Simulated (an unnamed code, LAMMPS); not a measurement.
**A vacancy of Y at several sites of amorphous 64SiO2-25Y2O3-11Al2O3 (mol %) (164 atoms)**

At which site of amorphous 64SiO2-25Y2O3-11Al2O3 (mol %) (164 atoms) does a vacancy of Y cost least, and what about the site decides it?

Calculated with the unnamed code; Kohn-Sham DFT, LDA, PAW (set soft_1), plane waves.

### Step 1. The structure

The cell holds 164 atoms: 28 Si, 22 Y, 10 Al and 104 O. Its edges and angles: a = 13.034 Å, b = 13.034 Å, c = 13.034 Å, α = 90.0°, β = 90.0°, γ = 90.0°. 164 atoms (28 Si, 22 Er, 10 Al, 104 O) placed at random at 4.5 g/cm³, melted at 5000 K for 10 ps at fixed volume with the Morse and Coulomb pair potential with partial charges (Pedone, Malavasi, Menziani, Cormack and Segre, J. Phys. Chem. B 110, 11780 (2006)). Quenched from 5000 K to 300 K at 1000 K/ps and fixed volume, held 10 ps at zero pressure, then minimised at fixed cell. Then Er was replaced by Y and the cell scaled by 1.01 (the potential has no terms for the new elements, so the cell is a start for a DFT relaxation).

Limits known from the start: The quench rate of 1000 K/ps is orders of magnitude faster than experiment, which tends to freeze in extra defects. The starting topology of bonds comes from the classical model, and needn't be the one that DFT or experiment would give. Sampling is at Γ alone, for a cell whose shortest periodic width is 13 Å.

### Step 2. Single point at the start

A single point comes first, to see the forces before anything moves.

input.yaml reads:

```yaml
crystal:
  lattice:
    - [13.03386, 0.0, 0.0]
    - [0.0, 13.03386, 0.0]
    - [0.0, 0.0, 13.03386]
  atoms:
    - { symbol: Si, position: [0.73372, 0.19079, 0.83055] }
    - { symbol: Si, position: [0.96764, 0.32004, 0.13888] }
    - { symbol: Si, position: [0.42131, 0.03568, 0.99508] }
    - { symbol: Si, position: [0.95065, 0.07911, 0.8045] }
    - { symbol: Si, position: [0.61531, 0.27144, 0.64915] }
    - { symbol: Si, position: [0.14386, 0.44878, 0.91471] }
    - { symbol: Si, position: [0.95028, 0.3355, 0.65898] }
    - { symbol: Si, position: [0.27544, 0.68624, 0.28305] }
    - { symbol: Si, position: [0.21835, 0.9033, 0.952] }
    - { symbol: Si, position: [0.56559, 0.92031, 0.15308] }
    - { symbol: Si, position: [0.41382, 0.25558, 0.09855] }
    - { symbol: Si, position: [0.70856, 0.94771, 0.34256] }
    - { symbol: Si, position: [0.88853, 0.33807, 0.35658] }
    - { symbol: Si, position: [0.51122, 0.72121, 0.26984] }
    - { symbol: Si, position: [0.49081, 0.1793, 0.31847] }
    - { symbol: Si, position: [0.37612, 0.60159, 0.65138] }
    - { symbol: Si, position: [0.56739, 0.46317, 0.34045] }
    - { symbol: Si, position: [0.35998, 0.8262, 0.64393] }
    - { symbol: Si, position: [0.60691, 0.98654, 0.84026] }
    - { symbol: Si, position: [0.93274, 0.38523, 0.8954] }
    - { symbol: Si, position: [0.21421, 0.16414, 0.17458] }
    - { symbol: Si, position: [0.86854, 0.87008, 0.57963] }
    - { symbol: Si, position: [0.33913, 0.07442, 0.46413] }
    - { symbol: Si, position: [0.99745, 0.76947, 0.41471] }
    - { symbol: Si, position: [0.77811, 0.53832, 0.43785] }
    - { symbol: Si, position: [0.16581, 0.49456, 0.37706] }
    - { symbol: Si, position: [0.75211, 0.3232, 0.03601] }
    - { symbol: Si, position: [0.04493, 0.01884, 0.59431] }
    - { symbol: "Y", position: [0.34821, 0.20667, 0.66379] }
    - { symbol: "Y", position: [0.20877, 0.4089, 0.6624] }
    - { symbol: "Y", position: [0.82343, 0.94525, 0.17191] }
    - { symbol: "Y", position: [0.14197, 0.27666, 0.46168] }
    [... 126 atom lines left out ...]
    - { symbol: O, position: [0.83856, 0.12901, 0.80593] }
    - { symbol: O, position: [0.80939, 0.02403, 0.34236] }
    - { symbol: O, position: [0.00969, 0.07147, 0.48902] }
    - { symbol: O, position: [0.26206, 0.56981, 0.6315] }
    - { symbol: O, position: [0.59221, 0.93611, 0.72927] }
    - { symbol: O, position: [0.83984, 0.60688, 0.35091] }
kpoints:
  mp_grid: { grid: [1, 1, 1] }
hamiltonian:
  xc: lda
  pseudopotentials: { kind: paw, paw: { folder: soft_1 }, xc_functional: pbe }
scf:
  occupations: { method: fermi_dirac, width: 0.05 }
output:
  forces: true
```

On the command line:

```
$ dft run input.yaml --threads 4 --pin off --max-ram 15872MiB --backend cpu --events-out ev --progress --plain --runs-dir out
```

Numbers of over 12 decimals in the logs are rounded to 6 here.

The log of the run:

```text
[...]
Pseudopotentials: kind: paw
Pseudopotential: Si, paw, valence charge 4, recommended cutoff 420 eV (normal), soft_1/Si.paw
Pseudopotential: Y, paw, valence charge 11, recommended cutoff 420 eV (normal), soft_1/Y.paw
Pseudopotential: Al, paw, valence charge 3, recommended cutoff 420 eV (normal), soft_1/Al.paw
Pseudopotential: O, paw, valence charge 6, recommended cutoff 420 eV (normal), soft_1/O.paw
[... 3 lines on functional and potentials left out ...]
Crystal: 164 atoms, lattice volume = 2214.212 Å³
Basis set: ecut = 420 eV, 43387 PW (Γ)
Bands: 668, of which v1, the nominal top of the filled ones, is band 504 counted from 1 (503 counted from 0)
Symmetry: 1 space group operations
Space group: P1 (ITA 1), of the structure as read, at distance tolerance 1.3e-4 Å
k-points: 1
[... 13 lines on functional and potentials left out ...]
Initial density: superposition of atomic densities (chi_scale 0.1, normalization cell, long waves 54 % of neutral atoms (reshape's long-wave potential 1.54 eV rms, cloud 2.56 Å wide))
Initial wavefunctions: pseudopotential atomic-orbital guess
[...]
SCF iter   1: F=—  HF=-162628.241693 eV  |F-HF|=—  |Δ(HF+E_count)|=         —  Δρ=7.96e-2  dr2=2.62e2  ethr=3.10e-3  ⟨swp⟩=6.0  Hψ=2501  notcnv=0  defer=136
preconditioner: auto → LDOS  [metal: Δε(μ)=0.103 eV  Ē_g=12.295 eV  σ=0.050 eV  W_gap=0.46  n_scr=484 (ndim 8)  ℏωp=22.8 eV  f_vac=0.020  D(μ)=21.30/eV (n_scr^D=80)  β→1.0]
SCF iter   2: F=—  HF=-162649.392034 eV  |F-HF|=—  |Δ(HF+E_count)|=    2.12e1  Δρ=1.27e-1  dr2=3.66e2  ethr=3.10e-3  ⟨swp⟩=6.0  Hψ=1651  notcnv=0  defer=147
SCF iter   3: F=—  HF=-162558.552114 eV  |F-HF|=—  |Δ(HF+E_count)|=    9.08e1  Δρ=2.48e-2  dr2=1.76e1  ethr=3.10e-3  ⟨swp⟩=4.0  Hψ=1620  notcnv=0  defer=144
SCF iter   4: F=—  HF=-162554.832772 eV  |F-HF|=—  |Δ(HF+E_count)|=    3.72e0  Δρ=1.57e-2  dr2=5.76e0  ethr=1.75e-3  ⟨swp⟩=4.0  Hψ=1120  notcnv=0  defer=71
automatic band count: iteration 4 solves 584 bands in place of 668: the levels show a gap, and the empty bands left out lie too high to hold charge; the band table lists the bands solved (type scf.n_extra_bands for more)
SCF iter   5: F=—  HF=-162553.516604 eV  |F-HF|=—  |Δ(HF+E_count)|=    1.32e0  Δρ=5.48e-3  dr2=6.42e-1  ethr=5.71e-4  ⟨swp⟩=4.0  Hψ=1017  notcnv=0  defer=73
SCF iter   6: F=—  HF=-162553.427033 eV  |F-HF|=—  |Δ(HF+E_count)|=   8.96e-2  Δρ=2.36e-3  dr2=1.33e-1  ethr=6.37e-5  ⟨swp⟩=4.0  Hψ=848  notcnv=0  defer=73
[...]
SCF iter  13: F=—  HF=-162553.400558 eV  |F-HF|=—  |Δ(HF+E_count)|=   2.90e-8  Δρ=4.25e-6  dr2=1.85e-7  ethr=9.74e-11  ⟨swp⟩=2.0  Hψ=840  notcnv=0  defer=73
SCF iter  14: F=-162553.400558 eV  HF=-162553.400558 eV  |F-HF|=2.41e-8  |Δ(HF+E_count)|=   9.14e-9  Δρ=1.88e-6  dr2=4.75e-8  ethr=9.92e-12  ⟨swp⟩=4.0  Hψ=1638  notcnv=0
SCF 1 converged in 14 iterations: F = -162553.400558 eV  dr2 = 4.75e-8
[...]
SCF converged after 14 iterations
Free energy (F): -162553.400558 eV
Harris-Foulkes:  -162553.400558 eV  (|F-HF|=2.41e-8)
Internal energy: -162553.400558 eV  (E = F + TS)
E sigma→0 (E₀):  -162553.400558 eV
Fermi energy:    7.169847 eV
--- Per-component energies (eV) ---
[...]
Σ components = -162553.400558   (vs F -162553.400558, Δ=0.00e0)
--- Forces (eV/Å), atoms counted from 1 ---
  atom   1  Si    -0.24859462    -0.44097069     0.15361799
  atom   2  Si     0.23158079    -1.05263042     0.17917128
  atom   3  Si     0.90076280    -0.32232665     0.67337156
  atom   4  Si     0.07134468    -0.53903660    -0.16850456
[...]
atom 164  O      0.17056963     0.29578885    -0.36251799
  max |Σ_I F_I| component: 2.34e-4 eV/Å
```

The job ended after 62 s (4 threads of Arm Neoverse V1, shared host; peak memory 3.5 GiB; 4 min of CPU time).

The r.m.s. force at the start is 0.69 eV/Å.

### Step 3. Relaxation

With the cell held, the atoms are moved downhill towards a nearby minimum.

input.yaml reads:

```yaml
crystal:
  lattice:
    - [13.03386, 0.0, 0.0]
    - [0.0, 13.03386, 0.0]
    - [0.0, 0.0, 13.03386]
  atoms:
    [... the 164 atom lines of step 2 ...]
kpoints:
  mp_grid: { grid: [1, 1, 1] }
hamiltonian:
  xc: lda
  pseudopotentials: { kind: paw, paw: { folder: soft_1 }, xc_functional: pbe }
scf:
  occupations: { method: fermi_dirac, width: 0.05 }
output:
  forces: true
relax:
  f_tol: 0.05
  max_steps: 120
```

The log of the run:

```text
[...]
Crystal: 164 atoms, lattice volume = 2214.212 Å³
Basis set: ecut = 420 eV, 43387 PW (Γ)
Bands: 668, of which v1, the nominal top of the filled ones, is band 504 counted from 1 (503 counted from 0)
Symmetry: 1 space group operations
[...]
k-points: 1
[...]
SCF iter   1: F=—  HF=-162628.241693 eV  |F-HF|=—  |Δ(HF+E_count)|=         —  Δρ=7.96e-2  dr2=2.62e2  ethr=3.10e-3  ⟨swp⟩=6.0  Hψ=2501  notcnv=0  defer=136
[...]
SCF iter  11: F=-162553.400551 eV  HF=-162553.400559 eV  |F-HF|=8.59e-6  |Δ(HF+E_count)|=   5.16e-6  Δρ=3.07e-5  dr2=1.44e-5  ethr=6.20e-9  ⟨swp⟩=4.0  Hψ=1673  notcnv=0
SCF 1 converged in 11 iterations: F = -162553.400551 eV  dr2 = 1.44e-5
[...]
relax step   1: F+E_penalty+E_count = -162553.40055059 eV  Δ(F+E_penalty+E_count) = +0.000e0 eV  max|allowed force component| = 2.281e0 eV/Å  Δτ_max = 0.0000 Å  (11 SCF iters, dr2 threshold 6.25e-5 eV, accepted)
[...]
relax step   2: F+E_penalty+E_count = -162556.99903585 eV  Δ(F+E_penalty+E_count) = -3.598e0 eV  max|allowed force component| = 1.242e0 eV/Å  Δτ_max = 0.1949 Å  (7 SCF iters, dr2 threshold 1.00e-4 eV, accepted)
[...]
relax step   3: F+E_penalty+E_count = -162558.28048059 eV  Δ(F+E_penalty+E_count) = -1.281e0 eV  max|allowed force component| = 9.150e-1 eV/Å  Δτ_max = 0.1187 Å  (7 SCF iters, dr2 threshold 9.63e-5 eV, accepted)
relax step   4: F+E_penalty+E_count = -162559.30145042 eV  Δ(F+E_penalty+E_count) = -1.021e0 eV  max|allowed force component| = 4.034e-1 eV/Å  Δτ_max = 0.2000 Å  (7 SCF iters, dr2 threshold 1.00e-4 eV, accepted)
relax step   5: F+E_penalty+E_count = -162559.70016339 eV  Δ(F+E_penalty+E_count) = -3.987e-1 eV  max|allowed force component| = 2.434e-1 eV/Å  Δτ_max = 0.2000 Å  (7 SCF iters, dr2 threshold 3.16e-5 eV, accepted)
relax step   6: F+E_penalty+E_count = -162559.91245286 eV  Δ(F+E_penalty+E_count) = -2.123e-1 eV  max|allowed force component| = 3.037e-1 eV/Å  Δτ_max = 0.2000 Å  (8 SCF iters, dr2 threshold 1.15e-5 eV, accepted)
relax step   7: F+E_penalty+E_count = -162559.96193167 eV  Δ(F+E_penalty+E_count) = -4.948e-2 eV  max|allowed force component| = 4.284e-1 eV/Å  Δτ_max = 0.1933 Å  (7 SCF iters, dr2 threshold 3.36e-5 eV, accepted)
relax step   8: F+E_penalty+E_count = -162560.19842471 eV  Δ(F+E_penalty+E_count) = -2.365e-1 eV  max|allowed force component| = 2.609e-1 eV/Å  Δτ_max = 0.2000 Å  (7 SCF iters, dr2 threshold 1.00e-4 eV, accepted)
relax step   9: F+E_penalty+E_count = -162560.33077873 eV  Δ(F+E_penalty+E_count) = -1.324e-1 eV  max|allowed force component| = 2.765e-1 eV/Å  Δτ_max = 0.2000 Å  (7 SCF iters, dr2 threshold 2.52e-5 eV, accepted)
relax step  10: F+E_penalty+E_count = -162560.39478636 eV  Δ(F+E_penalty+E_count) = -6.401e-2 eV  max|allowed force component| = 4.633e-1 eV/Å  Δτ_max = 0.1953 Å  (7 SCF iters, dr2 threshold 2.84e-5 eV, accepted)
relax step  11: F+E_penalty+E_count = -162560.35510575 eV  Δ(F+E_penalty+E_count) = +3.968e-2 eV  max|allowed force component| = 9.135e-1 eV/Å  Δτ_max = 0.2000 Å  (7 SCF iters, dr2 threshold 1.00e-4 eV, rejected (line search))
relax step  12: F+E_penalty+E_count = -162560.49344477 eV  Δ(F+E_penalty+E_count) = -9.866e-2 eV  max|allowed force component| = 8.414e-2 eV/Å  Δτ_max = 0.1000 Å  (10 SCF iters, accepted)
relax step  13: F+E_penalty+E_count = -162560.50142131 eV  Δ(F+E_penalty+E_count) = -7.977e-3 eV  max|allowed force component| = 1.467e-1 eV/Å  Δτ_max = 0.1000 Å  (9 SCF iters, accepted)
relax step  14: F+E_penalty+E_count = -162560.50416084 eV  Δ(F+E_penalty+E_count) = -2.740e-3 eV  max|allowed force component| = 9.946e-2 eV/Å  Δτ_max = 0.0379 Å  (8 SCF iters, accepted)
relax step  15: F+E_penalty+E_count = -162560.49860111 eV  Δ(F+E_penalty+E_count) = +5.560e-3 eV  max|allowed force component| = 1.687e-1 eV/Å  Δτ_max = 0.1633 Å  (7 SCF iters, dr2 threshold 4.55e-6 eV, rejected (line search))
relax step  16: F+E_penalty+E_count = -162560.50909199 eV  Δ(F+E_penalty+E_count) = -4.931e-3 eV  max|allowed force component| = 1.046e-1 eV/Å  Δτ_max = 0.0777 Å  (9 SCF iters, accepted)
relax step  17: F+E_penalty+E_count = -162560.51943832 eV  Δ(F+E_penalty+E_count) = -1.035e-2 eV  max|allowed force component| = 6.090e-2 eV/Å  Δτ_max = 0.1000 Å  (7 SCF iters, dr2 threshold 5.03e-6 eV, accepted)
relax step  18: F+E_penalty+E_count = -162560.52750204 eV  Δ(F+E_penalty+E_count) = -8.064e-3 eV  max|allowed force component| = 1.765e-1 eV/Å  Δτ_max = 0.1468 Å  (9 SCF iters, accepted)
relax step  19: F+E_penalty+E_count = -162560.53651242 eV  Δ(F+E_penalty+E_count) = -9.010e-3 eV  max|allowed force component| = 2.200e-1 eV/Å  Δτ_max = 0.2000 Å  (7 SCF iters, dr2 threshold 1.06e-5 eV, accepted)
relax step  20: F+E_penalty+E_count = -162560.55768912 eV  Δ(F+E_penalty+E_count) = -2.118e-2 eV  max|allowed force component| = 1.351e-1 eV/Å  Δτ_max = 0.0585 Å  (5 SCF iters, dr2 threshold 4.84e-5 eV, accepted)
relax step  21: F+E_penalty+E_count = -162560.56055774 eV  Δ(F+E_penalty+E_count) = -2.869e-3 eV  max|allowed force component| = 9.886e-2 eV/Å  Δτ_max = 0.0155 Å  (6 SCF iters, dr2 threshold 6.89e-6 eV, accepted)
relax step  22: F+E_penalty+E_count = -162560.56458288 eV  Δ(F+E_penalty+E_count) = -4.025e-3 eV  max|allowed force component| = 4.881e-2 eV/Å  Δτ_max = 0.0244 Å  (6 SCF iters, dr2 threshold 3.69e-6 eV, accepted)
[...]
relax step  23: F+E_penalty+E_count = -162560.56458306 eV  Δ(F+E_penalty+E_count) = -1.844e-7 eV  max|allowed force component| = 4.880e-2 eV/Å  Δτ_max = 0.0000 Å  (3 SCF iters, accepted)
SCF converged after 3 iterations
Free energy (F): -162560.564583 eV
[...]
Internal energy: -162560.564583 eV  (E = F + TS)
E sigma→0 (E₀):  -162560.564583 eV
Fermi energy:    6.890368 eV
[...]
--- Forces (eV/Å), atoms counted from 1 ---
  atom   1  Si     0.03517692     0.01350648    -0.00572908
  atom   2  Si    -0.00221855    -0.00798726    -0.00213056
  atom   3  Si    -0.01329160    -0.01096756    -0.00073174
  atom   4  Si     0.03049371     0.02182293    -0.02207569
  atom   5  Si     0.00270604     0.00833141     0.00946647
  atom   6  Si    -0.01354155     0.00254853     0.02487986
  atom   7  Si     0.00106662    -0.00042668    -0.00874218
  atom   8  Si     0.01447982    -0.01968854    -0.01866783
  atom   9  Si    -0.00305558    -0.00787554     0.00721519
  atom  10  Si     0.01629758    -0.01615628     0.00772088
  atom  11  Si    -0.00334028    -0.01125678    -0.00667718
  atom  12  Si    -0.00518335    -0.01683762     0.00970745
  atom  13  Si     0.00339737     0.01055178    -0.00665884
  atom  14  Si    -0.01007516     0.00192700     0.00469046
[...]
atom 163  O     -0.00101438    -0.00691485    -0.00234790
  atom 164  O     -0.00349451    -0.01114278     0.00132906
  max |Σ_I F_I| component: 1.47e-4 eV/Å
--- Relaxed structure (23 steps of the walk, 21 accepted, 0 SCFs on fresh bases) ---
  F+E_penalty+E_count = -162560.56458306 eV   max|allowed force component| = 4.880e-2 eV/Å
  atoms:
    - { symbol: Si, position: [0.739543, 0.184695, 0.829761] }
    - { symbol: Si, position: [0.967339, 0.312971, 0.126038] }
    - { symbol: Si, position: [0.424971, 0.026660, 0.997662] }
    - { symbol: Si, position: [0.949305, 0.070298, 0.794389] }
[...]
- { symbol: O, position: [0.852866, 0.599057, 0.369554] }
```

Run time: 14 min. Hardware: 4 threads; peak memory 3.5 GiB; 55 min of CPU time.

The relaxation converged after 23 steps, 7.16 eV below its start, with a largest force component of 0.049 eV/Å.

[end of part 1 of 3]

[Logs are printed without paths, hosts, clocks, repeated set-up lines and the standing remarks that a program may print on its own settings, such as how far it seeks lower states.]

[Hosts, paths, dates, database ids (printed as entryN), source tags and the programs' standing remarks are cut or masked in the printed files.]
